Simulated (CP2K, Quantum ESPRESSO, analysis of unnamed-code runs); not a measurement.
# AgCl (Fm-3m):H_Cl, a ladder of methods on one cell (CP2K)

We place the charge-transition levels of H_Cl in AgCl (Fm-3m) with atom-centred orbitals, then repeat the energies at other levels of method to see what holds. Model: a cell of 64 host atoms with 1 Cl taken out and 1 H put in.

Main program and level: CP2K 2026.2; CP2K Gaussian and plane waves DFT, PBEsol, SR-DZVP basis, GTH potentials; charged supercells in a uniform background, point-charge correction with alignment at far sites; energies and band edges count from a defect-free reference that was run again at each level.

## Step 1: The structure

The cell holds 64 atoms: 32 Ag, 31 Cl and 1 H. Its edges and angles: a = 11.091 Å, b = 11.091 Å, c = 11.091 Å, α = 90.0°, β = 90.0°, γ = 90.0°. It derives from AgCl (space group Fm-3m). Nearest the centre at fractional (0.252, 0.501, 0.497): H31 at 0.00 Å, Ag19 at 2.73 Å, Ag28 at 2.74 Å, Ag57 at 2.74 Å, Ag12 at 2.76 Å, Ag25 at 2.76 Å, Ag27 at 2.77 Å, Cl30 at 3.86 Å.

Screening for the image-charge correction: ε∞ = 5.53, ε0 = 12.62, from a response run on this crystal (DFPT, PBEsol, Quantum ESPRESSO) at that run's own cell.

The cell's shortest repeat is 11.1 Å.

The lattice is that of the generated start and is not relaxed at this level, so the cell is under some stress. The defect cells started from host positions that belonged to a slightly different cell and were relaxed from there (far atoms can keep part of that offset, which is not corrected); the defect-free reference was therefore run again, with its atoms relaxed in this cell from the symmetric sites after random displacements of about 0.02 Å, and all energies, band edges, site potentials and the largest displacements by state count from it. The distances above are those of the first positions.

## Step 2: Band edges

Levels are counted from the valence top, which comes from the defect-free supercell, zone centre alone; the energy of the host comes from the defect-free supercell at the defects' own k-points, so that the host's part of the sampling error cancels.

The reference run again (same program, basis, grids and k-point as the defect cells; input and log not shown here) gives a total energy of -45206.885 eV, 0.169 eV below the mismatched cell, a highest filled level at 3.646 eV and a lowest empty one at 4.294 eV on its own zero.

The gap at this level is 0.65 eV.

Test of the sampling: at the zone centre alone the host's energy lies under 1 meV an atom below its value on a dense mesh of the primitive cell, both taken in plane waves, close enough for the relaxations.

## Step 3: Relaxing each charge state

Each state starts from the atoms near the defect displaced at random, so that no symmetry of the ideal site is imposed. An odd electron count needs spin polarisation, and the total moment is held fixed to keep the state apart from its neighbours in spin. Charge −1 is shown in full.

defect.inp

```
&GLOBAL
  PROJECT defect
  RUN_TYPE GEO_OPT
  PRINT_LEVEL LOW
&END GLOBAL
&FORCE_EVAL
  METHOD QS
  &DFT
    BASIS_SET_FILE_NAME BASIS_MOLOPT
    POTENTIAL_FILE_NAME GTH_POTENTIALS
    UKS T
    MULTIPLICITY 2
    CHARGE -1
    &MGRID
      CUTOFF 500
      REL_CUTOFF 45
      NGRIDS 5
    &END MGRID
    &QS
      METHOD GPW
      EPS_DEFAULT 1.0E-10
      EXTRAPOLATION USE_PREV_P
    &END QS
    &SCF
      SCF_GUESS ATOMIC
      EPS_SCF 1.0E-5
      MAX_SCF 150
      ADDED_MOS 16 16
      CHOLESKY OFF
      EPS_EIGVAL 1.0E-7
      &DIAGONALIZATION ON
        ALGORITHM STANDARD
      &END DIAGONALIZATION
      &MIXING ON
        METHOD BROYDEN_MIXING
        ALPHA 0.2
        BETA 1.5
        NBUFFER 8
      &END MIXING
      &SMEAR ON
        METHOD FERMI_DIRAC
        ELECTRONIC_TEMPERATURE [K] 116.045
        FIXED_MAGNETIC_MOMENT 1
      &END SMEAR
    &END SCF
    &XC
      &XC_FUNCTIONAL
        &GGA_X_PBE_SOL
        &END GGA_X_PBE_SOL
        &GGA_C_PBE_SOL
        &END GGA_C_PBE_SOL
      &END XC_FUNCTIONAL
    &END XC
    &PRINT
      &KPOINTS ON
      &END KPOINTS
      &MULLIKEN ON
        &EACH
          QS_SCF 0
          GEO_OPT 0
          CELL_OPT 0
          MD 0
        &END EACH
        ADD_LAST NUMERIC
      &END MULLIKEN
      &MO ON
        ENERGIES T
        OCCUPATION_NUMBERS T
        &EACH
          QS_SCF 0
          GEO_OPT 0
          CELL_OPT 0
          MD 0
        &END EACH
        ADD_LAST NUMERIC
      &END MO
      &E_DENSITY_CUBE ON
        STRIDE 2 2 2
        &EACH
          QS_SCF 0
          GEO_OPT 0
          CELL_OPT 0
          MD 0
        &END EACH
        ADD_LAST NUMERIC
      &END E_DENSITY_CUBE
      &V_HARTREE_CUBE ON
        STRIDE 2 2 2
        &EACH
          QS_SCF 0
          GEO_OPT 0
          CELL_OPT 0
          MD 0
        &END EACH
        ADD_LAST NUMERIC
      &END V_HARTREE_CUBE
    &END PRINT
  &END DFT
  &SUBSYS
    &CELL
      A 11.0906520000 0.0000000000 0.0000000000
      B 0.0000000000 11.0906520000 0.0000000000
      C 0.0000000000 0.0000000000 11.0906520000
      PERIODIC XYZ
    &END CELL
    &COORD
      Ag  0.0438229375 0.0180297969 0.0290985938
      Ag  0.0640309375 2.7849077969 2.7644475938
      Ag  2.8136699375 0.0472757969 2.7889425938
      Ag  2.7771179375 2.8090207969 0.0430585938
      Cl  0.0602969375 0.0231147969 2.7912705937
      Cl  0.0313919375 2.7469407969 0.0263825938
      Cl  2.8059409375 0.0480647969 0.0312495938
      Cl  2.8116864856 2.8308391713 2.7664044003
      Ag  0.0294409375 0.0237657969 5.5293245938
      Ag  0.0435299375 2.7709917969 8.2638285938
      Ag  2.7900839375 0.0381287969 8.2860275938
      Ag  2.8236569918 2.7559322886 5.5467291655
      Cl  0.0231669375 0.0149027969 8.2662595938
      Cl  0.0989550131 2.7713219341 5.4793673999
      Cl  2.7739929375 0.0348267969 5.5452265937
      Cl  2.7887991946 2.7407179936 8.2594174966
      Ag  0.0214379375 5.5131997969 0.0409815938
      Ag  0.0274909375 8.2835237969 2.8091945938
      Ag  2.7694882337 5.5571451052 2.8311430913
      Ag  2.7731639375 8.3009027969 0.0399725938
      Cl  -0.0262542820 5.5514224895 2.8215564363
      Cl  0.0244009375 8.2965447969 0.0654285937
      Cl  2.7571619375 5.5468537969 0.0603855938
      Cl  2.8365589112 8.3289218772 2.7655909017
      Ag  0.0016808844 5.4804741881 5.5420070516
      Ag  0.0122979375 8.2705737969 8.3052805938
      Ag  2.7847013190 5.5416106787 8.2331241273
      Ag  2.8110189104 8.3443943815 5.5235229663
      Cl  0.0428701707 5.5780362276 8.2995227693
      Cl  -0.0059571928 8.2546682852 5.5762229797
      H   2.8318202696 5.5873089269 5.4912160494
      Cl  2.7895471148 8.3009916728 8.3323632686
      Ag  5.5391269375 0.0268297969 0.0455345938
      Ag  5.5623519375 2.7819337969 2.7879555938
      Ag  8.3135789375 0.0551277969 2.7623685937
      Ag  8.2733069375 2.7997367969 0.0289195938
      Cl  5.5534249375 0.0344267969 2.7928205938
      Cl  5.5273259375 2.7949757969 0.0479165938
      Cl  8.2738709375 0.0373557969 0.0201745938
      Cl  8.3146649375 2.8002087969 2.7655005937
      Ag  5.5252279375 0.0190527969 5.5376105938
      Ag  5.5451539375 2.7819487969 8.2931535938
      Ag  8.2859159375 0.0399637969 8.2629335938
      Ag  8.3052729375 2.7566427969 5.5266375937
      Cl  5.5503339375 0.0484117969 8.2839775938
      Cl  5.5906137444 2.7705579163 5.5405089441
      Cl  8.2881549375 0.0401547969 5.5159525937
      Cl  8.2997929375 2.8018537969 8.2867165938
      Ag  5.5209869375 5.5330677969 0.0349505938
      Ag  5.5215879375 8.2784517969 2.7911035938
      Ag  8.2563739375 5.5552147969 2.7782015937
      Ag  8.2776049375 8.3009567969 0.0295085938
      Cl  5.5437561320 5.4995075769 2.8231233065
      Cl  5.5286839375 8.2684977969 0.0175565938
      Cl  8.2851099375 5.5569657969 0.0124235938
      Cl  8.2520939375 8.3027407969 2.7895505938
      Ag  5.5186607523 5.4775185480 5.5050211074
      Ag  5.5128079375 8.2808287969 8.2861835938
      Ag  8.2648859375 5.5389977969 8.2766665938
      Ag  8.2929139375 8.2591487969 5.5258105938
      Cl  5.4521131186 5.5260197109 8.2542233352
      Cl  5.5265574657 8.2463012297 5.5880113718
      Cl  8.2754609375 5.4873137969 5.5452835938
      Cl  8.2662439375 8.2750677969 8.2620795938
    &END COORD
    &KIND Ag
      BASIS_SET DZVP-MOLOPT-SR-GTH-q11
      POTENTIAL GTH-PBE-q11
    &END KIND
    &KIND Cl
      BASIS_SET DZVP-MOLOPT-SR-GTH-q7
      POTENTIAL GTH-PBE-q7
    &END KIND
    &KIND H
      BASIS_SET DZVP-MOLOPT-SR-GTH-q1
      POTENTIAL GTH-PBE-q1
    &END KIND
    &PRINT
      &ATOMIC_COORDINATES ON
      &END ATOMIC_COORDINATES
      &CELL ON
      &END CELL
    &END PRINT
  &END SUBSYS
  &PRINT
    &FORCES ON
    &END FORCES
  &END PRINT
&END FORCE_EVAL
&MOTION
  &GEO_OPT
    OPTIMIZER BFGS
    MAX_ITER 80
    MAX_FORCE [eV*angstrom^-1] 0.04
    RMS_FORCE [eV*angstrom^-1] 0.04
    MAX_DR 5.0E-2
    RMS_DR 3.0E-2
  &END GEO_OPT
  &PRINT
    &TRAJECTORY ON
    &END TRAJECTORY
    &CELL ON
    &END CELL
    &FORCES ON
    &END FORCES
    &RESTART OFF
    &END RESTART
    &RESTART_HISTORY OFF
    &END RESTART_HISTORY
  &END PRINT
&END MOTION
```

Started as:

```console
$ OMP_NUM_THREADS=1 cp2k.psmp -i defect.inp -o defect.out
```

Numbers of over 12 decimals in the logs are rounded to 6 here.

What it wrote:

```text
CP2K| version string:                                       CP2K version 2026.2
 CP2K| Input file name                                                defect.inp

[...]
GLOBAL| Basis set file name                                        BASIS_MOLOPT
 GLOBAL| Potential file name                                      GTH_POTENTIALS
[...]
GLOBAL| Project name                                                     defect
 GLOBAL| Run type                                                        GEO_OPT
[...]
GLOBAL| Total number of message passing processes                             1
 GLOBAL| Number of threads for this process                                    1
[...]
CELL| Volume [angstrom^3]:                                          1364.178608
 CELL| Vector a [angstrom]:      11.091     0.000     0.000   |a| =    11.090652
 CELL| Vector b [angstrom]:       0.000    11.091     0.000   |b| =    11.090652
 CELL| Vector c [angstrom]:       0.000     0.000    11.091   |c| =    11.090652
 CELL| Angle (b,c), alpha [degree]:                                    90.000000
 CELL| Angle (a,c), beta  [degree]:                                    90.000000
 CELL| Angle (a,b), gamma [degree]:                                    90.000000
 CELL| Numerically orthorhombic:                                             YES
 CELL| Periodicity                                                           XYZ

[...]
TOTAL NUMBERS AND MAXIMUM NUMBERS

  Total number of            - Atomic kinds:                                   3
                             - Atoms:                                         64
                             - Shell sets:                                    64
                             - Shells:                                       382
                             - Primitive Cartesian functions:                289
                             - Cartesian basis functions:                   1399
                             - Spherical basis functions:                   1208

  Maximum angular momentum of- Orbital basis functions:                        3
                             - Local part of the GTH pseudopotential:          2
                             - Non-local part of the GTH pseudopotential:      4

 MODULE QUICKSTEP: ATOMIC COORDINATES IN ANGSTROM

   Atom Kind Element         X             Y             Z       Z(eff)     Mass
[... as in the input ...]

 SCF PARAMETERS         Density guess:                                    ATOMIC
                        --------------------------------------------------------
                        max_scf:                                             150
                        max_scf_history:                                       0
                        max_diis:                                              4
                        --------------------------------------------------------
                        eps_scf:                                        1.00E-05
                        eps_scf_history:                                0.00E+00
                        eps_diis:                                       1.00E-01
                        eps_eigval:                                     1.00E-07
                        --------------------------------------------------------
                        level_shift [a.u.]:                             0.000000
                        added MOs                                        16   16
                        --------------------------------------------------------
                        Mixing method:                            BROYDEN_MIXING
                                                charge density mixing in g-space
                        --------------------------------------------------------
                        Smear method:                                FERMI_DIRAC
                        Electronic temperature [K]:                        116.0
                        Electronic temperature [a.u.]:                  3.67E-04
                        Accuracy threshold:                             1.00E-10
                        Fixed magnetic moment set to:                        1.0
                        --------------------------------------------------------
                        No outer SCF

 BFGS| Use rational function optimization for step estimation:                NO
 BFGS| Use model Hessian for initial guess:                                  YES
 BFGS| Restart Hessian:                                                       NO
 BFGS| Trust radius:                                                       0.472

[...]
***                     STARTING GEOMETRY OPTIMIZATION                      ***
 ***                                   BFGS                                  ***
[...]
Extrapolation method: initial_guess

 Spin 1

 Number of electrons:                                                        286
 Number of occupied orbitals:                                                286
 Number of molecular orbitals:                                               302

 Spin 2

 Number of electrons:                                                        285
 Number of occupied orbitals:                                                285
[...]
***                    GEOMETRY OPTIMIZATION COMPLETED                      ***
[...]
write_final_structure: Optimization converged, writing XYZ file gladly:
  defect-FINAL-1_12.xyz

 write_final_structure: Optimization converged, writing CIF file gladly:
  defect-FINAL-1_12.cif

 write_final_structure: Done!

                    Reevaluating energy at the minimum

 Extrapolation method: previous_p

 Spin 1

 Number of electrons:                                                        286
 Number of occupied orbitals:                                                286
 Number of molecular orbitals:                                               302

 Spin 2

 Number of electrons:                                                        285
 Number of occupied orbitals:                                                285
 Number of molecular orbitals:                                               301

 Number of orbital functions:                                               1208
 Number of independent orbital functions:                                   1208

 SCF WAVEFUNCTION OPTIMIZATION

  Step     Update method    Convergence         Total energy    Change
  ------------------------------------------------------------------------------
     1 Broy./Diag. 0.20E+00     0.00001836     -1646.7711189981 -1.65E+03
     2 Broy./Diag. 0.20E+00     0.00000246     -1646.7710782171  4.08E-05

  *** SCF run converged in     2 steps ***

  Electronic density on regular grids:       -570.9999999976        0.0000000024
  Core density on regular grids:              569.9999999310       -0.0000000690
  Total charge density on r-space grids:       -1.0000000666
  Total charge density g-space grids:          -1.0000000666

  Overlap energy of the core charge distribution:               4.17268e-09
  Self energy of the core charge distribution:              -2962.802247
  Core Hamiltonian energy:                                    893.253516
  Hartree energy:                                             696.034706
  Exchange-correlation energy:                               -273.257054
  Electronic entropic energy:                                  -0.000000
  Fermi energy:                                                 0.177511

  Total energy:                                             -1646.771078
  Total energy (extrapolated to T->0):                      -1646.771078

 MO| ALPHA EIGENVALUES AND OCCUPATION NUMBERS
 MO|
 MO|  Index      Eigenvalue [a.u.]        Eigenvalue [eV]             Occupation
 [... lower levels ...]
 MO|    277               0.127173               3.460544               1.000000
 MO|    278               0.128631               3.500237               1.000000
 MO|    279               0.128829               3.505614               1.000000
 MO|    280               0.128838               3.505861               1.000000
 MO|    281               0.129469               3.523020               1.000000
 MO|    282               0.129485               3.523470               1.000000
 MO|    283               0.129681               3.528789               1.000000
 MO|    284               0.129855               3.533536               1.000000
 MO|    285               0.129882               3.534261               1.000000
 MO|    286               0.162723               4.427928               1.000000
[...]
MO| Sum:                                                             286.000000
 MO| E(Fermi):            0.202193 a.u.          5.501957 eV
 MO| Band gap:            0.051254 a.u.          1.394700 eV

 MO| BETA EIGENVALUES AND OCCUPATION NUMBERS
 MO|
 MO|  Index      Eigenvalue [a.u.]        Eigenvalue [eV]             Occupation
 [... lower levels ...]
[...]
MO|    297               0.260522               7.089152               0.000000
 MO|    298               0.262716               7.148853               0.000000
 MO|    299               0.279761               7.612677               0.000000
 MO|    300               0.279810               7.614012               0.000000
 MO|    301               0.280171               7.623833               0.000000
 MO| Sum:                                                             285.000000
 MO| E(Fermi):            0.152828 a.u.          4.158672 eV
 MO| Band gap:            0.034310 a.u.          0.933625 eV

  Integrated spin density:                                          1.0000000000
  Integrated absolute spin density:                                 1.1042983002

 The sum of alpha and beta density is written in Cube    file format to the file:

 defect-ELECTRON_DENSITY-1_12.cube

 The spin density is written in Cube    file format to the file:

 defect-SPIN_DENSITY-1_12.cube

 !-----------------------------------------------------------------------------!
                     Mulliken Population Analysis

 #  Atom  Element  Kind  Atomic population (alpha,beta) Net charge  Spin moment
       1     Ag       1         5.407335     5.370369     0.222296     0.036966
       2     Ag       1         5.423473     5.374977     0.201550     0.048496
       3     Ag       1         5.411471     5.380503     0.208025     0.030968
       4     Ag       1         5.410783     5.380240     0.208976     0.030543
       5     Cl       2         3.618396     3.624991    -0.243387    -0.006595
       6     Cl       2         3.618414     3.624899    -0.243312    -0.006485
       7     Cl       2         3.615653     3.621080    -0.236733    -0.005428
       8     Cl       2         3.612714     3.616400    -0.229114    -0.003685
       9     Ag       1         5.413469     5.382864     0.203667     0.030606
      10     Ag       1         5.424027     5.375673     0.200300     0.048354
[...]
60     Ag       1         5.411510     5.381360     0.207130     0.030150
      61     Cl       2         3.613460     3.616581    -0.230041    -0.003121
      62     Cl       2         3.613100     3.615934    -0.229034    -0.002834
      63     Cl       2         3.612454     3.618848    -0.231302    -0.006395
      64     Cl       2         3.618370     3.624966    -0.243336    -0.006596
 # Total charge and spin      286.000000   285.000000    -1.000000     1.000000

 !-----------------------------------------------------------------------------!

 ENERGY| Total FORCE_EVAL ( QS ) energy [hartree]          -1646.771078
```

Run time: 72 min. Hardware: 1 thread of Arm Neoverse V2, shared host; peak memory 4 GiB.

The trajectory file begins after the first move, so step 0 below is not the start; the moves count from the displaced start. The last entry is the final structure solved once more.

The steps of the relaxation:

| step | energy less that of the first step (eV) |
| --- | --- |
| 0 | 0.0000 |
| 1 | -0.6504 |
| 2 | -1.1460 |
| 3 | -1.2079 |
| 4 | -1.4724 |
| 5 | -1.6397 |
| 6 | -1.7649 |
| 7 | -1.8144 |
| 8 | -1.8254 |
| 9 | -1.8370 |
| 10 | -1.8391 |
| 11 | -1.8432 |
| 12 | -1.8421 |

The atoms that moved most (Å):

```
atom      dx      dy      dz  length
Ag12  -0.054   0.743  -0.011   0.745
Ag28  -0.068  -0.694   0.033   0.698
Ag57  -0.672   0.076   0.036   0.678
Ag19  -0.028   0.016   0.669   0.670
Ag27  -0.049   0.013  -0.640   0.642
Ag25   0.607   0.060   0.002   0.610
Cl15   0.002  -0.154   0.004   0.154
Cl63   0.126   0.026   0.005   0.128
```

Neighbours of H31 at the end:

```
atom  distance (Å)
Ag57         2.003
Ag19         2.036
Ag28         2.061
Ag27         2.063
Ag12         2.095
Ag25         2.235
Cl62         3.766
Cl53         3.769
Cl61         3.785
Cl24         3.796
Cl32         3.818
Cl46         3.827
```

(Continued in part 2 of 2.)

[Logs are printed without paths, hosts, clocks, repeated set-up lines and the standing remarks that a program may print on its own settings, such as how far it seeks lower states.]

[Hosts, paths, dates, database ids (printed as entryN), source tags and the programs' standing remarks are cut or masked in the printed files.]

[For some hosts the program warned that the k-mesh of the response run may be too coarse for force constants and the static dielectric constant; such warnings are not shown here.]

[Charge tables in the logs are Mulliken or Hirshfeld populations, whose sizes and signs can differ; where basis functions stand at a vacancy, SIESTA counts their charge against the missing atom's valence.]

[In relaxation paths of CP2K, step 0 can be the structure after the first move, since the trajectory file begins there, and the last row can be the final structure solved once more.]

[This study's Quantum ESPRESSO runs used version 7.5.]
